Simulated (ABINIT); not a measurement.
# Aluminum (Fm-3m): phonons and their coupling to the electrons, part 2 of 5

Aim: phonons of metallic Aluminum (Fm-3m) and how strongly they couple to the electrons.

ABINIT 10.8.3; DFT PBEsol, scalar-relativistic, plane waves, PseudoDojo norm-conserving pseudopotentials.

So far. Step 3 (Relaxation): The volume changes by -2.5 % in this run and stands -2.5 % from the first cell. Step 4 (Self-consistent run for the response): The cell stands at -0.23 GPa: the relaxation ran with a smoothed and higher cutoff, and the difference is a stress of the finite basis. The relaxed cell has a = 4.015 Å (conventional setting).

### Step 5. Linear response at Γ

At q = 0 one unit cell holds all displacements. The response is solved for single atoms along the cell's directions, and symmetry skips those that follow from others. The crystal is treated as a metal, which screens a static field, so no field response is asked.

dfpt_gamma.abi

```

# common to the responses
getwfk_filepath "gso_WFK"
kptopt 2
nqpt 1
qpt 0.0 0.0 0.0
asr 0
chneut 0

# displacements
rfphon 1
rfatpol 1 1
rfdir 1 1 1
tolvrs 1.0d-10
prtwf 0
prtpot 1

# basis, mesh and filling
ecut 16.0
ngkpt 12 12 12
nshiftk 1
shiftk 0.0 0.0 0.0
istwfk *1
occopt 7
tsmear 0.01
nband 6
nstep 100
diemac 1000000.0
prtebands 0
prtgsr 0

# cell and atoms
acell 5.365256007 5.365256007 5.365256007
rprim 
    0.0 0.7071067812 0.7071067812
    0.7071067812 0.0 0.7071067812
    0.7071067812 0.7071067812 0.0
ntypat 1
znucl 13
natom 1
typat 1
xred 
    0.0 0.0 0.0
pp_dirpath "./pseudo"
pseudos "Al.upf"
```

On the command line:

```bash
OMP_NUM_THREADS=1 mpirun -n 2 abinit dfpt_gamma.abi > dfpt_gamma.log
```

Numbers of over 12 decimals in the logs are rounded to 6 here.

dfpt_gamma.abo, the main output file:

```text
[banners, grids, parts of the stress and lines that vanish by symmetry left out]
- input  file    -> dfpt_gamma.abi
- output file    -> dfpt_gamma.abo
- root for input  files -> dfpt_gammai
- root for output files -> dfpt_gammao

 Symmetries : space group Fm -3 m (#225); Bravais cF (face-center cubic)
================================================================================
 Values of the parameters that define the memory need of the present run (RF).
     intxc =       0      iscf =       7    lmnmax =       6     lnmax =       6
     mgfft =      20  mpssoang =       3    mqgrid =    3001     natom =       1
  nloc_mem =       1    nspden =       1   nspinor =       1    nsppol =       1
      nsym =      48    n1xccc =    2501    ntypat =       1    occopt =       7
   xclevel =       2
-    mband =           6        mffmem =           1         mkmem =         434
-   mkqmem =         434        mk1mem =         434           mpw =         347
      nfft =        8000          nkpt =         868
- my_mband =           6
================================================================================
================================================================================

--------------------------------------------------------------------------------
------------- Echo of variables that govern the present computation ------------
--------------------------------------------------------------------------------
-
- outvars: echo of selected default values
-   iomode0 =  0 , fftalg0 =312 , wfoptalg0 =  0
-
- outvars: echo of global parameters not present in the input file
-  max_nthreads =    1
-
 -outvars: echo values of preprocessed input variables --------
            acell      5.3652560070E+00  5.3652560070E+00  5.3652560070E+00 Bohr
              amu      2.69815390E+01
              asr           0
           chneut           0
             ecut      1.60000000E+01 Hartree
-          fftalg         312
           istwfk        1    0    0    0    0    0    1    0    0    0
                         0    0    0    0    0    0    0    0    0    0
                         0    0    0    0    0    0    0    0    0    0
                         0    0    0    0    0    0    0    0    0    0
                         0    0    0    0    0    0    0    0    0    0
                       outvar_i_n : Printing only first  50 k-points.
              ixc     -116133
              kpt      0.00000000E+00  0.00000000E+00  0.00000000E+00
                       8.33333333E-02  0.00000000E+00  0.00000000E+00
                       1.66666667E-01  0.00000000E+00  0.00000000E+00
                       2.50000000E-01  0.00000000E+00  0.00000000E+00
                       [...]
                       outvar_i_n : Printing only first  50 k-points.
           kptopt           2
         kptrlatt       12    0    0      0   12    0      0    0   12
          kptrlen      6.43830721E+01
P           mkmem         434
P          mkqmem         434
P          mk1mem         434
            natom           1
            nband           6
           nbdbuf           2
            ngfft          20      20      20
             nkpt         868
             nqpt           1
            nstep         100
             nsym          48
           ntypat           1
              occ      2.000000  1.000000  0.000000  0.000000  0.000000  0.000000
                       2.000000  1.000000  0.000000  0.000000  0.000000  0.000000
                       2.000000  1.000000  0.000000  0.000000  0.000000  0.000000
                       2.000000  1.000000  0.000000  0.000000  0.000000  0.000000
                       [...]
                       prtocc : prtvol=0, do not print more k-points.
           occopt           7
        optdriver           1
        prtebands           0
           prtgsr           0
           prtpot           1
            prtwf           0
           rfphon           1
            rprim      0.0000000000E+00  7.0710678120E-01  7.0710678120E-01
                       7.0710678120E-01  0.0000000000E+00  7.0710678120E-01
                       7.0710678120E-01  7.0710678120E-01  0.0000000000E+00
          spgroup         225
           symrel      1  0  0   0  1  0   0  0  1      -1  0  0   0 -1  0   0  0 -1
                       0 -1  1   0 -1  0   1 -1  0       0  1 -1   0  1  0  -1  1  0
                      -1  0  0  -1  0  1  -1  1  0       1  0  0   1  0 -1   1 -1  0
                       0  1 -1   1  0 -1   0  0 -1       0 -1  1  -1  0  1   0  0  1
                       [...]
           tolvrs      1.00000000E-10
            typat      1
              wtk        0.00058    0.00116    0.00116    0.00116    0.00116    0.00116
                         0.00058    0.00116    0.00116    0.00116    0.00116    0.00116
                         0.00116    0.00116    0.00116    0.00116    0.00116    0.00116
                         0.00116    0.00116    0.00116    0.00116    0.00116    0.00116
                       [...]
                       outvars : Printing only first  50 k-points.
            znucl       13.00000

================================================================================

 chkinp: Checking input parameters for consistency.

================================================================================
== DATASET  1 ==================================================================
-   mpi_nproc: 2, omp_nthreads: 1 (-1 if OMP is not activated)

--- !DatasetInfo
iteration_state: {dtset: 1, }
dimensions: {natom: 1, nkpt: 868, mband: 6, nsppol: 1, nspinor: 1, nspden: 1, mpw: 347, }
cutoff_energies: {ecut:  16.0, pawecutdg:  -1.0, }
electrons: {nelect:   3.00000000E+00, charge:   0.00000000E+00, occopt:   7.00000000E+00, tsmear:   1.00000000E-02, }
meta: {optdriver: 1, rfphon: 1, }
...

 mkfilename: getwfk from: gso_WFK

 Real(R)+Recip(G) space primitive vectors, cartesian coordinates (Bohr,Bohr^-1):
 R(1)=  0.0000000  3.7938089  3.7938089  G(1)= -0.1317937  0.1317937  0.1317937
 R(2)=  3.7938089  0.0000000  3.7938089  G(2)=  0.1317937 -0.1317937  0.1317937
 R(3)=  3.7938089  3.7938089  0.0000000  G(3)=  0.1317937  0.1317937 -0.1317937
 Unit cell volume ucvol=  1.0920848E+02 bohr^3
 Angles (23,13,12)=  6.00000000E+01  6.00000000E+01  6.00000000E+01 degrees
 setup1 : take into account q-point for computing boxcut.

 getcut: wavevector=  0.0000  0.0000  0.0000  ngfft=  20  20  20
         ecut(hartree)=     16.000   => boxcut(ratio)=   2.07021

--- Pseudopotential description ------------------------------------------------
- pspini: atom type   1  psp file is ./pseudo/Al.upf

   2.05527854E+00                                ecore*ucvol(ha*bohr**3)
--------------------------------------------------------------------------------

 ==>  initialize data related to q vector <==

 The list of irreducible perturbations for this q vector is:
    1)    idir= 1    ipert=   1

================================================================================

 The perturbation idir=   2  ipert=   1 is
 symmetric of a previously calculated perturbation.
 So, its SCF calculation is not needed.

 The perturbation idir=   3  ipert=   1 is
 symmetric of a previously calculated perturbation.
 So, its SCF calculation is not needed.

--------------------------------------------------------------------------------
 Perturbation wavevector (in red.coord.)   0.000000  0.000000  0.000000
 Perturbation : displacement of atom   1   along direction   1
 Found     4 symmetries that leave the perturbation invariant.
 symkpt : the number of k-points, thanks to the symmetries,
 is reduced to   280 .

--------------------------------------------------------------------------------

--------------------------------------------------------------------------------

 dfpt_looppert : total number of electrons, from k and k+q
  fully or partially occupied states are    3.000000E+00 and    3.000000E+00.
 Initialisation of the first-order wave-functions :
  ireadwf=   0

--- !BeginCycle
iteration_state: {dtset: 1, }
solver: {iscf: 7, nstep: 100, nline: 4, wfoptalg: 0, }
tolerances: {tolvrs: 1.00E-10, }
...

     iter   2DEtotal(Ha)        deltaE(Ha) residm    vres2
-ETOT  1  1.03126131407243E-02 -1.185E+01 1.047E+00 1.232E+01
 ETOT  2  1.28873094138893E-04 -1.018E-02 9.348E-03 1.424E-01
 ETOT  3  5.07063338650582E-06 -1.238E-04 8.387E-04 3.871E-04
 ETOT  4  4.78512487722682E-06 -2.855E-07 1.432E-05 8.155E-07
 ETOT  5  4.78480298360395E-06 -3.219E-10 9.632E-07 2.683E-09
 ETOT  6  4.78480117527269E-06 -1.808E-12 3.364E-08 7.634E-12

 At SCF step    6       vres2   =  7.63E-12 < tolvrs=  1.00E-10 =>converged.
================================================================================

 ----iterations are completed or convergence reached----

 Mean square residual over all n,k,spin=   63.950E-12; max=  33.640E-09

 Thirteen components of 2nd-order total energy (hartree) are
 1,2,3: 0th-order hamiltonian combined with 1st-order wavefunctions
     kin0=   1.05536616E+01 eigvalue=  -5.33393422E-01  local=  -6.38674755E+00
 4,5,6: 1st-order hamiltonian combined with 1st and 0th-order wfs
 loc psp =   1.65996057E+01  Hartree=   2.67330809E-01     xc=  -2.54579306E-01
 note that "loc psp" includes a xc core correction that could be resolved
 7,8,9: eventually, occupation + non-local contributions
    edocc=   5.98125961E-01     enl0=   7.61231235E+00   enl1=  -4.03130265E+01
 1-9 gives the relaxation energy (to be shifted if some occ is /=2.0)
   erelax=  -1.18567104E+01
 10,11,12 Non-relaxation  contributions : frozen-wavefunctions and Ewald
 fr.local=  -7.72989544E+00 fr.nonlo=   2.01565748E+01  Ewald=   0.00000000E+00
 13,14 Frozen wf xc core corrections (1) and (2)
 frxc 1  =  -2.35379439E+00  frxc 2 =   1.78383019E+00
 Resulting in :
 2DEtotal=    0.4784801172E-05 Ha. Also 2DEtotal=    0.130201072794E-03 eV
    (2DErelax=   -1.1856710407E+01 Ha. 2DEnonrelax=    1.1856715192E+01 Ha)
    (  non-var. 2DEtotal :    4.7759945274E-06 Ha)

================================================================================

 ---- first-order wavefunction calculations are completed ----

 ==> Compute Derivative Database <==

  2nd-order matrix (non-cartesian coordinates, masses not included,
   asr not included )
     j1       j2             matrix element
  dir pert dir pert     real part     imaginary part

   1    1   1    1         0.0000047751         0.0000000000
   1    1   2    1         0.0000023875         0.0000000000
   1    1   3    1         0.0000023875         0.0000000000
   1    1   2    3         0.0000000000         0.0000000000
   1    1   3    3         0.0000000000         0.0000000000

   2    1   1    1         0.0000023875         0.0000000000
   2    1   2    1         0.0000047751         0.0000000000
   2    1   3    1         0.0000023875         0.0000000000
   2    1   1    3         0.0000000000         0.0000000000
   2    1   3    3         0.0000000000         0.0000000000

   3    1   1    1         0.0000023875         0.0000000000
   3    1   2    1         0.0000023875         0.0000000000
   3    1   3    1         0.0000047751         0.0000000000
   3    1   1    3         0.0000000000         0.0000000000
   3    1   2    3         0.0000000000         0.0000000000

   1    3   2    1         0.0000000000         0.0000000000
   1    3   3    1         0.0000000000         0.0000000000

   2    3   1    1         0.0000000000         0.0000000000
   2    3   3    1         0.0000000000         0.0000000000

   3    3   1    1         0.0000000000         0.0000000000
   3    3   2    1         0.0000000000         0.0000000000

  Dynamical matrix, in cartesian coordinates,
   if specified in the inputs, asr has been imposed
     j1       j2             matrix element
  dir pert dir pert     real part    imaginary part

   1    1   1    1         0.0000001659         0.0000000000
   1    1   2    1        -0.0000000000         0.0000000000
   1    1   3    1         0.0000000000         0.0000000000

   2    1   1    1        -0.0000000000         0.0000000000
   2    1   2    1         0.0000001659         0.0000000000
   2    1   3    1         0.0000000000         0.0000000000

   3    1   1    1         0.0000000000         0.0000000000
   3    1   2    1         0.0000000000         0.0000000000
   3    1   3    1         0.0000001659         0.0000000000

  Phonon wavevector (reduced coordinates) :  0.00000  0.00000  0.00000
 Phonon energies in Hartree :
   1.836479E-06  1.836479E-06  1.836480E-06
 Phonon frequencies in cm-1    :
-  4.030605E-01  4.030606E-01  4.030608E-01

== END DATASET(S) ==============================================================
================================================================================

 -outvars: echo values of variables after computation
            acell      5.3652560070E+00  5.3652560070E+00  5.3652560070E+00 Bohr
           etotal      4.7848011753E-06
            fcart      0.0000000000E+00  0.0000000000E+00  0.0000000000E+00
           strten      0.0000000000E+00  0.0000000000E+00  0.0000000000E+00
================================================================================
```

It took 4.8 s on 2 MPI ranks of AMD EPYC 7R13 (Zen 3), shared host; 9.2 s of CPU time.

With one atom there are acoustic modes alone, which should vanish; they come out at 0.40 cm⁻¹ in size, the error that the sum rule removes later.

### Step 6. Linear response on the mesh

Linear response treats each wavevector of the 4×4×4 mesh in the unit cell; the first-order potentials are kept for the electron-phonon matrix elements.

dfpt_q.abi

```
ndtset 7

# wavevectors
qpt1 0.25 0.0 0.0
qpt2 0.5 0.0 0.0
qpt3 0.25 0.25 0.0
qpt4 0.5 0.25 0.0
qpt5 -0.25 0.25 0.0
qpt6 0.5 0.5 0.0
qpt7 -0.25 0.5 0.25

# displacements
getwfk_filepath "gso_WFK"
getwfq_filepath "gso_WFK"
kptopt 3
nqpt 1
rfphon 1
rfatpol 1 1
rfdir 1 1 1
tolvrs 1.0d-10
prtwf 0
prtpot 1

# basis, mesh and filling
ecut 16.0
ngkpt 12 12 12
nshiftk 1
shiftk 0.0 0.0 0.0
istwfk *1
occopt 7
tsmear 0.01
nband 6
nstep 100
diemac 1000000.0
prtebands 0
prtgsr 0

# cell and atoms
acell 5.365256007 5.365256007 5.365256007
rprim 
    0.0 0.7071067812 0.7071067812
    0.7071067812 0.0 0.7071067812
    0.7071067812 0.7071067812 0.0
ntypat 1
znucl 13
natom 1
typat 1
xred 
    0.0 0.0 0.0
pp_dirpath "./pseudo"
pseudos "Al.upf"
```

On the command line:

```bash
OMP_NUM_THREADS=1 mpirun -n 2 abinit dfpt_q.abi > dfpt_q.log
```

dfpt_q.abo, the main output file:

```text
[banners, grids, parts of the stress and lines that vanish by symmetry left out]
- input  file    -> dfpt_q.abi
- output file    -> dfpt_q.abo
- root for input  files -> dfpt_qi
[...]
DATASET    1 : space group Fm -3 m (#225); Bravais cF (face-center cubic)
[...]
nfft =        8000          nkpt =        1728
[...]
DATASET    2 : space group Fm -3 m (#225); Bravais cF (face-center cubic)
[...]
nfft =        8000          nkpt =        1728
[...]
DATASET    3 : space group Fm -3 m (#225); Bravais cF (face-center cubic)
[...]
nfft =        8000          nkpt =        1728
[...]
DATASET    4 : space group Fm -3 m (#225); Bravais cF (face-center cubic)
[...]
nfft =        8000          nkpt =        1728
[...]
DATASET    5 : space group Fm -3 m (#225); Bravais cF (face-center cubic)
[...]
nfft =        8000          nkpt =        1728
[...]
DATASET    6 : space group Fm -3 m (#225); Bravais cF (face-center cubic)
[...]
nfft =        8000          nkpt =        1728
[...]
DATASET    7 : space group Fm -3 m (#225); Bravais cF (face-center cubic)
[...]
nfft =        8000          nkpt =        1728
[...]
== DATASET  1 ==================================================================
[...]
cutoff_energies: {ecut:  16.0, pawecutdg:  -1.0, }
[...]
Perturbation : displacement of atom   1   along direction   1
[...]
-ETOT  1   5.459118     -2.559E+01 1.623E+00 3.252E+04
 ETOT  2   1.595380     -3.864E+00 4.939E-02 3.062E+03
 ETOT  3   1.195859     -3.995E-01 2.935E-03 3.525E-02
 ETOT  4   1.195839     -1.982E-05 1.778E-04 4.655E-04
 ETOT  5   1.195839     -1.829E-07 2.999E-06 8.141E-06
[...]
At SCF step    8       vres2   =  1.65E-12 < tolvrs=  1.00E-10 =>converged.
[...]
Perturbation : displacement of atom   1   along direction   2
[...]
-ETOT  1  0.391139     -1.215E+01 2.770E+00 7.415E+00
[...]
At SCF step    6       vres2   =  3.46E-11 < tolvrs=  1.00E-10 =>converged.
[...]
Phonon wavevector (reduced coordinates) :  0.25000  0.00000  0.00000
 Phonon energies in Hartree :
[...]
Phonon frequencies in cm-1    :
-  1.143876E+02  1.143876E+02  2.334203E+02
[...]
== DATASET  2 ==================================================================
[...]
cutoff_energies: {ecut:  16.0, pawecutdg:  -1.0, }
[...]
- 13.00000   3.00000  180301                  znucl, zion, pspdat
[...]
Perturbation : displacement of atom   1   along direction   1
[...]
-ETOT  1   2.120343     -1.874E+01 6.773E-01 4.403E+02
[...]
At SCF step    7       vres2   =  1.23E-12 < tolvrs=  1.00E-10 =>converged.
[...]
Perturbation : displacement of atom   1   along direction   2
[...]
-ETOT  1   2.618824     -2.104E+01 6.385E-01 6.027E+02
[...]
ETOT  6   2.243063     -1.498E-11 4.633E-11 1.181E-10
 ETOT  7   2.243063     -7.816E-14 4.591E-13 2.766E-13
 At SCF step    7       vres2   =  2.77E-13 < tolvrs=  1.00E-10 =>converged.
[...]
Phonon wavevector (reduced coordinates) : -0.25000  0.50000  0.25000
 Phonon energies in Hartree :
[...]
Phonon frequencies in cm-1    :
-  2.222072E+02  2.762492E+02  2.762492E+02
[...]
fcart7     0.0000000000E+00  0.0000000000E+00  0.0000000000E+00
       
================================================================================
```

The job ended after 3.9 min (2 MPI ranks).

This step gave:

```yaml
lowest_mode_on_the_q_mesh_acoustic_ones_at_the_zone_centre_apart: 114.4 cm⁻¹
```

Frequencies (cm⁻¹) before the sum rule at the irreducible wavevectors but Γ, which is solved apart; negative means imaginary. Frequencies by wavevector:

| q (fractions) | star | mode 1 | mode 2 | mode 3 |
| --- | --- | --- | --- | --- |
| 0.25 0 0 | 8 | 114.4 | 114.4 | 233.4 |
| 0.5 0 0 | 4 | 145.4 | 145.4 | 320.9 |
| 0.25 0.25 0 | 6 | 143.5 | 143.5 | 230.8 |
| 0.5 0.25 0 | 24 | 179.4 | 228.6 | 303.3 |
| -0.25 0.25 0 | 12 | 159 | 216.2 | 284.6 |
| 0.5 0.5 0 | 3 | 203.8 | 203.8 | 339.2 |
| -0.25 0.5 0.25 | 6 | 222.2 | 276.2 | 276.2 |

(Continued in part 3 of 5.)

[Host names and launcher messages were left out of these logs when they were recorded.]

[Logs are printed without paths, hosts, clocks, repeated set-up lines and the standing remarks that a program may print on its own settings, such as how far it seeks lower states.]

[Hosts, paths, dates, database ids (printed as entryN), source tags and the programs' standing remarks are cut or masked in the printed files.]
